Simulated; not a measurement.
# Preparing BaWO4 (C2/c) as a host crystal

Before any defect goes in: BaWO4 (C2/c) at rest, and how it screens a charge.

Program: an electronic-structure code. Level of theory: plane-wave PAW DFT, LDA; relaxation of the host's cell and atoms; PAW set soft_1, in the first sound run; inputs show where later runs differ. Results are calculated unless marked as measured.

Most raw output is cut from this account.

## 1. The structure

It takes space group C2/c (No. 15, monoclinic). Conventional cell: a = 8.123 Å, b = 12.732 Å, c = 5.708 Å, α = 90.00°, β = 134.60°, γ = 90.00°. Nearest to Ba lie 8 O at 2.79 to 2.80 Å. W has 4 O at 1.82 to 1.83 Å nearest. O has 1 W at 1.82 Å and 2 Ba at 2.80 Å nearest. Nearest to O lie 1 W at 1.83 Å and 2 Ba at 2.79 to 2.80 Å. Farther neighbours and most contacts between anions are not listed.

## 2. Host cell relaxation

Cell and atoms are relaxed together, until forces and stress fall under their thresholds.

cell/input.yaml reads:

```yaml
crystal:
  lattice:
    - [4.0614991, -6.365982, 0.0]
    - [4.0614991, 6.365982, 0.0]
    - [-4.0080547, 0.0, 4.0643706]
  atoms:
    - { symbol: Ba, position: [0.873702, 0.126298, 0.25] }
    - { symbol: Ba, position: [0.126298, 0.873702, 0.75] }
    - { symbol: W, position: [0.378957, 0.621043, 0.25] }
    - { symbol: W, position: [0.621043, 0.378957, 0.75] }
    - { symbol: O, position: [0.567584, 0.164534, 0.841947] }
    - { symbol: O, position: [0.835466, 0.432416, 0.658053] }
    - { symbol: O, position: [0.432416, 0.835466, 0.158053] }
    - { symbol: O, position: [0.164534, 0.567584, 0.341947] }
    - { symbol: O, position: [0.231046, 0.317223, 0.883674] }
    - { symbol: O, position: [0.682777, 0.768954, 0.616326] }
    - { symbol: O, position: [0.768954, 0.682777, 0.116326] }
    - { symbol: O, position: [0.317223, 0.231046, 0.383674] }
basis:
  ecutwfc: 420
  xc_grid: 2
hamiltonian:
  xc: lda
  pseudopotentials: { kind: paw, paw: { folder: soft_1 }, xc_functional: pbe }
kpoints:
  mp_grid: { grid: [5, 5, 7] }
scf:
  occupations: { method: fixed }
  max_iter: 100
relax:
  f_tol: 0.005
  max_steps: 60
  cell: {}
output:
  forces: true
  stress: true
checkpoint:
  write: "../cell.run"
  compress: false
  write_wavefunctions: false
  write_every: 100000
```

Command:

```
$ dft run input.yaml --threads 4 --pin off --max-ram 15073MiB --backend cpu --events-out ev --progress --plain --runs-dir out
```

Elapsed: 64 s, on 4 threads of Arm Neoverse V2, shared host; peak memory 0.94 GiB; 4.2 min of CPU time.

The steps of the relaxation:

```
step  energy less that of the first step (eV)  largest force component (eV/Å)  pressure (GPa)  volume (Å³)
   1                                   0.0000                          1.3128          -11.40       210.17
   2                                  -0.6825                          0.1890            3.07       182.00
   3                                  -0.7431                          0.0594           -0.61       191.02
   4                                  -0.7521                          0.0617           -0.17       189.90
   5                                  -0.7545                          0.0037           -0.01       189.62
   6                                  -0.7205                          0.0043           -0.33       189.62
   7                                  -0.7239                          0.0036           -0.01       188.78
  8*                                  -0.7215                          0.0037           -0.02       188.78
```

Relaxation steps marked * repeat the geometry before them on a plane-wave basis chosen anew for their cell, so energy and pressure can jump there. The log counts 2 steps on a newly chosen plane-wave basis, not all of them marked here; energy and pressure can jump at such steps.

The run keeps the 4 symmetry operations that it works with, so distortions that break them were not tested.

```
     cell as run  before   after   change
           a (Å)   7.551   7.283   -3.6 %
           b (Å)   7.551   7.283   -3.6 %
           c (Å)   5.708   5.544   -2.9 %
           α (°)  112.19  112.37   +0.2 %
           β (°)  112.19  112.37   +0.2 %
           γ (°)  114.92  114.84   -0.1 %
volume (Å³/atom)   17.51   15.73  -10.2 %
```

The atoms that moved most (Å, as changes of fractional coordinates times the final cell):

```
atom      dx      dy      dz  length
  O6   0.016  -0.055  -0.008   0.058
  O7   0.016   0.055  -0.008   0.058
  O5  -0.016  -0.055   0.008   0.058
  O8  -0.016   0.055   0.008   0.058
  W3   0.000   0.047   0.000   0.047
  W4   0.000  -0.047   0.000   0.047
  O9  -0.032   0.009   0.009   0.035
 O10   0.032   0.009  -0.009   0.035
```

This step gave:

| Item | Value |
| --- | --- |
| pressure | -0.02482 GPa |

The relaxation ends with a largest force component of 0.0037 eV/Å and a pressure of -0.02 GPa.

## 3. Dielectric tensors of the host

The response to a uniform electric field gives the electronic dielectric tensor.

This step: plane-wave PAW DFPT, PBEsol; dielectric tensors, Born charges and zone-centre modes of the host; PAW set soft_1.

eps/input.yaml reads:

```yaml
crystal:
  lattice:
    - [3.9212077158, -6.1367138152, -0.0240893793]
    - [3.9212077158, 6.1367138152, -0.0240893793]
    - [-3.8937157908, 0.0, 3.94641004]
  atoms:
    - { symbol: Ba, position: [0.8749461474, 0.1250538526, 0.25] }
    - { symbol: Ba, position: [0.1250538526, 0.8749461474, 0.75] }
    - { symbol: W, position: [0.3751068423, 0.6248931577, 0.25] }
    - { symbol: W, position: [0.6248931577, 0.3751068423, 0.75] }
    - { symbol: O, position: [0.5709689624, 0.1588959003, 0.8438697805] }
    - { symbol: O, position: [0.8411040997, 0.4290310376, 0.6561302195] }
    - { symbol: O, position: [0.4290310376, 0.8411040997, 0.1561302195] }
    - { symbol: O, position: [0.1588959003, 0.5709689624, 0.3438697805] }
    - { symbol: O, position: [0.2273297484, 0.3150174436, 0.885934508] }
    - { symbol: O, position: [0.6849825564, 0.7726702516, 0.614065492] }
    - { symbol: O, position: [0.7726702516, 0.6849825564, 0.114065492] }
    - { symbol: O, position: [0.3150174436, 0.2273297484, 0.385934508] }
basis:
  ecutwfc: 420
hamiltonian:
  xc: pbesol
  pseudopotentials: { kind: paw, paw: { folder: soft_1 }, xc_functional: pbe }
kpoints:
  mp_grid: { grid: [5, 5, 6] }
scf:
  occupations: { method: fixed }
  max_iter: 100
phonons:
  method: dfpt
  dielectric: true
  rigid_motions: translations
```

It took 10 min on 4 threads; peak memory 3.6 GiB.

Electronic dielectric tensor:

```
3.65 0.00 0.00
0.00 3.67 0.00
0.00 0.00 3.65
```

Static dielectric tensor:

```
10.05  0.00 -0.01
 0.00  7.87  0.00
-0.01  0.00 10.03
```

The principal values of the electronic dielectric tensor are 3.65, 3.65 and 3.67. The principal values of the static dielectric tensor are 7.87, 10.02 and 10.06.

## 4. Primitive cell on a dense mesh

A dense mesh gives the host's converged energy, against which the supercell's sampling is tested.

This step: plane-wave PAW DFT, LDA; single point of the host's primitive cell on a dense mesh; PAW set soft_1.

dense/input.yaml, as its differences from eps/input.yaml of step 3:

```diff
@@ -20,13 +20,10 @@
   ecutwfc: 420
+  xc_grid: 2
 hamiltonian:
-  xc: pbesol
+  xc: lda
   pseudopotentials: { kind: paw, paw: { folder: soft_1 }, xc_functional: pbe }
 kpoints:
-  mp_grid: { grid: [5, 5, 6] }
+  mp_grid: { grid: [5, 5, 7] }
 scf:
-  occupations: { method: fixed }
-  max_iter: 100
-phonons:
-  method: dfpt
-  dielectric: true
-  rigid_motions: translations
+  occupations: { method: fermi_dirac, width: 0.01 }
+  max_iter: 80
```

Wall time 8.9 s (4 threads); peak memory 0.83 GiB; 35 s of CPU time.

## 5. Self-consistent run

This step: plane-wave PAW DFT, LDA; single point of the defect-free supercell, a test of its k-points; PAW set soft_1.

System of this step: BaWO4 (C2/c). It takes space group I4_1/a (No. 88, tetragonal). Conventional cell: a = 5.546 Å, b = 5.546 Å, c = 12.273 Å, α = 90.00°, β = 90.00°, γ = 90.00°. Nearest to Ba lie 8 O at 2.67 to 2.71 Å. Nearest to W lie 4 O at 1.78 Å. Nearest to O lie 1 W at 1.78 Å and 2 Ba at 2.67 to 2.71 Å. Nearest to O lie 1 W at 1.78 Å and 2 Ba at 2.67 to 2.71 Å. Farther neighbours and most contacts between anions are not listed. That group holds within 0.01 Å; judged at 0.001 Å it is C2/c (No. 15).

pristine.sampling/input.yaml reads:

```yaml
crystal:
  lattice:
    - [3.9212077158, -6.1367138152, -0.0240893793]
    - [3.9212077158, 6.1367138152, -0.0240893793]
    - [-7.7874315817, 0.0, 7.8928200799]
  atoms:
    - { symbol: Ba, position: [0.8749461474, 0.1250538526, 0.125] }
    - { symbol: Ba, position: [0.1250538526, 0.8749461474, 0.375] }
    - { symbol: W, position: [0.3751068423, 0.6248931577, 0.125] }
    - { symbol: W, position: [0.6248931577, 0.3751068423, 0.375] }
    - { symbol: O, position: [0.5709689624, 0.1588959003, 0.4219348903] }
    - { symbol: O, position: [0.8411040997, 0.4290310376, 0.3280651097] }
    - { symbol: O, position: [0.4290310376, 0.8411040997, 0.0780651098] }
    - { symbol: O, position: [0.1588959003, 0.5709689624, 0.1719348902] }
    - { symbol: O, position: [0.2273297484, 0.3150174436, 0.442967254] }
    - { symbol: O, position: [0.6849825564, 0.7726702516, 0.307032746] }
    - { symbol: O, position: [0.7726702516, 0.6849825564, 0.057032746] }
    - { symbol: O, position: [0.3150174436, 0.2273297484, 0.192967254] }
    - { symbol: Ba, position: [0.8749461474, 0.1250538526, 0.625] }
    - { symbol: Ba, position: [0.1250538526, 0.8749461474, 0.875] }
    - { symbol: W, position: [0.3751068423, 0.6248931577, 0.625] }
    - { symbol: W, position: [0.6248931577, 0.3751068423, 0.875] }
    - { symbol: O, position: [0.5709689624, 0.1588959003, 0.9219348902] }
    - { symbol: O, position: [0.8411040997, 0.4290310376, 0.8280651098] }
    - { symbol: O, position: [0.4290310376, 0.8411040997, 0.5780651098] }
    - { symbol: O, position: [0.1588959003, 0.5709689624, 0.6719348902] }
    - { symbol: O, position: [0.2273297484, 0.3150174436, 0.942967254] }
    - { symbol: O, position: [0.6849825564, 0.7726702516, 0.807032746] }
    - { symbol: O, position: [0.7726702516, 0.6849825564, 0.557032746] }
    - { symbol: O, position: [0.3150174436, 0.2273297484, 0.692967254] }
basis:
  ecutwfc: 420
  xc_grid: 2
hamiltonian:
  xc: lda
  pseudopotentials: { kind: paw, paw: { folder: soft_1 }, xc_functional: pbe }
kpoints:
  mp_grid: { grid: [1, 1, 1], shift: [0.25, 0.25, 0.25] }
scf:
  occupations: { method: fermi_dirac, width: 0.01 }
  max_iter: 80
```

It took 1.4 s on 4 threads; peak memory 0.56 GiB.

This step gave:

| Quantity | Value |
| --- | --- |
| energy over dense mesh | -0.01212 eV/atom |

## 6. Defect free supercell relaxed from its symmetric sites

This cell, the one that will hold the defects, is built from the relaxed host. Its coarser k-points can move the atoms a little, so it is relaxed from the symmetric sites, as the reference for the test of stability.

This step: plane-wave PAW DFT, LDA; relaxation of the defect-free supercell from its symmetric sites; PAW set soft_1.

pristine.symmetric/input.yaml, as its differences from pristine.sampling/input.yaml of step 5:

```diff
@@ -41 +41,12 @@
   max_iter: 80
+output:
+  forces: true
+relax:
+  f_tol: 0.01
+  max_steps: 60
+  escape_saddle: false
+checkpoint:
+  write: "../pristine.symmetric.run"
+  compress: false
+  write_wavefunctions: false
+  write_every: 100000
```

The job ended after 3.8 s (4 threads; peak memory 0.58 GiB; 13 s of CPU time).

The steps of the relaxation:

```
step  energy less that of the first step (eV)  largest force component (eV/Å)
   1                                   0.0000                          0.1952
   2                                  -0.0014                          0.0998
   3                                  -0.0071                          0.0070
   4                                  -0.0071                          0.0067
```

Forces are held to the 8 operations that the run works with; a distortion that breaks them can't arise in this run.

The atoms that moved most (Å):

```
atom     dx      dy      dz  length
 O17  0.000  -0.003  -0.016   0.017
  O8  0.000   0.003  -0.016   0.017
  O6  0.000  -0.003   0.016   0.017
  O5  0.000  -0.003  -0.016   0.017
  O7  0.000   0.003   0.016   0.017
 O20  0.000   0.003  -0.016   0.017
 O19  0.000   0.003   0.016   0.017
 O18  0.000  -0.003   0.016   0.017
```

The relaxed structure:

```xyz
24
Lattice="3.9212 -6.1367 -0.0241 3.9212 6.1367 -0.0241 -7.7874 0.0000 7.8928" Properties=species:S:1:pos:R:3 pbc="T T T"
Ba    2.9478   -4.5962    0.9625
Ba    1.0009    4.5962    2.9357
W     2.9478    1.5275    0.9625
W     1.0009   -1.5275    2.9357
O    -0.4234   -2.5323    3.2965
O     2.4253   -2.5323    2.5749
O     4.3721    2.5323    0.6017
O     1.5234    2.5323    1.3233
O    -1.3195    0.5401    3.4766
O     3.3213    0.5401    2.3948
O     5.2682   -0.5401    0.4216
O     0.6274   -0.5401    1.5034
Ba   -0.9459   -4.5962    4.9089
Ba   -2.8928    4.5962    6.8821
W    -0.9459    1.5275    4.9089
W    -2.8928   -1.5275    6.8821
O    -4.3172   -2.5323    7.2430
O    -1.4684   -2.5323    6.5213
O     0.4784    2.5323    4.5481
O    -2.3703    2.5323    5.2698
O    -5.2132    0.5401    7.4230
O    -0.5724    0.5401    6.3412
O     1.3745   -0.5401    4.3680
O    -3.2663   -0.5401    5.4498
```

The relaxation ends 0.3 meV an atom lower, with a largest force component of 0.0067 eV/Å.

## 7. Defect free supercell relaxed from displaced atoms

This step: plane-wave PAW DFT, LDA; relaxation of the defect-free supercell from random displacements, a test of the host's stability; PAW set soft_1.

pristine.rattled/input.yaml, as its differences from pristine.symmetric/input.yaml of step 6:

```diff
@@ -45,6 +45,6 @@
   f_tol: 0.01
-  max_steps: 60
-  escape_saddle: false
+  max_steps: 120
+  random_displacement: { amplitude: 0.08, seed: 6938 }
 checkpoint:
-  write: "../pristine.symmetric.run"
+  write: "../pristine.rattled.run"
   compress: false
```

Elapsed: 10 s, on 4 threads; peak memory 0.58 GiB; 36 s of CPU time.

Step by step:

```
step  energy less that of the first step (eV)  largest force component (eV/Å)
   1                                   0.0000                          7.7971
   2                                  -1.5977                          1.4448
   3                                  -1.8811                          0.2239
   4                                  -1.8882                          0.0502
   5                                  -1.8889                          0.0195
   6                                  -1.8891                          0.0101
   7                                  -1.8891                          0.0052
```

The atoms that moved most (Å, from the sites as typed, ahead of the random displacement, the mean shift of all atoms taken out):

```
atom      dx      dy      dz  length
 O18  -0.002  -0.001   0.016   0.016
  O7  -0.002   0.001   0.016   0.016
 O19  -0.002   0.001   0.016   0.016
 O17   0.001  -0.001  -0.016   0.016
 O20   0.002   0.001  -0.016   0.016
  O6  -0.002  -0.001   0.016   0.016
  O5   0.002  -0.001  -0.016   0.016
  O8   0.002   0.001  -0.016   0.016
```

The relaxed structure:

```xyz
24
Lattice="3.9212 -6.1367 -0.0241 3.9212 6.1367 -0.0241 -7.7874 0.0000 7.8928" Properties=species:S:1:pos:R:3 pbc="T T T"
Ba    2.9432   -4.5968    0.9669
Ba    0.9970    4.5942    2.9404
W     2.9435    1.5219    0.9670
W     0.9972   -1.5244    2.9400
O    -0.4257   -2.5306    3.3013
O     2.4199   -2.5311    2.5792
O     4.3661    2.5287    0.6061
O     1.5206    2.5282    1.3281
O    -1.3218    0.5357    3.4796
O     3.3162    0.5359    2.4008
O     5.2630   -0.5385    0.4275
O     0.6247   -0.5383    1.5061
Ba   -0.9498   -4.5968    4.9136
Ba   -2.8972    4.5942    6.8862
W    -0.9496    1.5221    4.9133
W    -2.8972   -1.5247    6.8867
O    -4.3201   -2.5309    7.2475
O    -1.4744   -2.5312    6.5259
O     0.4731    2.5287    4.5526
O    -2.3728    2.5281    5.2743
O    -5.2161    0.5357    7.4258
O    -0.5767    0.5362    6.3473
O     1.3700   -0.5385    4.3741
O    -3.2690   -0.5382    5.4528
```

The relaxation ends 79 meV an atom lower than the displaced start, with a largest force component of 0.0052 eV/Å.

## 8. What came out

- primitive cell vectors, lengths: 7.283, 7.283, 5.544 Å
- electronic dielectric constant: principal values (3.65, 3.65, 3.67)
- static dielectric constant: principal values (7.87, 10.02, 10.06)
- gap on the k-mesh of the response run (PBEsol): 4.75 eV
- supercell relaxed in its symmetry less the displaced and relaxed one: 0.000 eV
- energy an atom at one point at (¼, ¼, ¼) less that on the dense mesh: -0.012 eV

Step 6: From the first step to the last the energy fell by 0.007 eV, and the largest move was 0.017 Å (O17 and 7 other atoms alike). Step 7: The energy fell by 1.889 eV from the randomly displaced start; against the sites as typed, O18 ends farthest off, by 0.02 Å, once the mean shift is taken out. The displaced cell ends within 0.01 eV of the symmetric one relaxed in its symmetry, so no lower structure shows in this supercell. The k-mesh can miss the band edges, so this gap is an upper bound at this level. All at zero temperature.

[Logs are printed without paths, hosts, clocks, repeated set-up lines and the standing remarks that a program may print on its own settings, such as how far it seeks lower states.]

[Hosts, paths, dates, database ids (printed as entryN), source tags and the programs' standing remarks are cut or masked in the printed files.]

[Runs of the host that timed out are not shown.]

[For some hosts the program warned that the k-mesh of the response run may be too coarse for force constants and the static dielectric constant; such warnings are not always shown.]
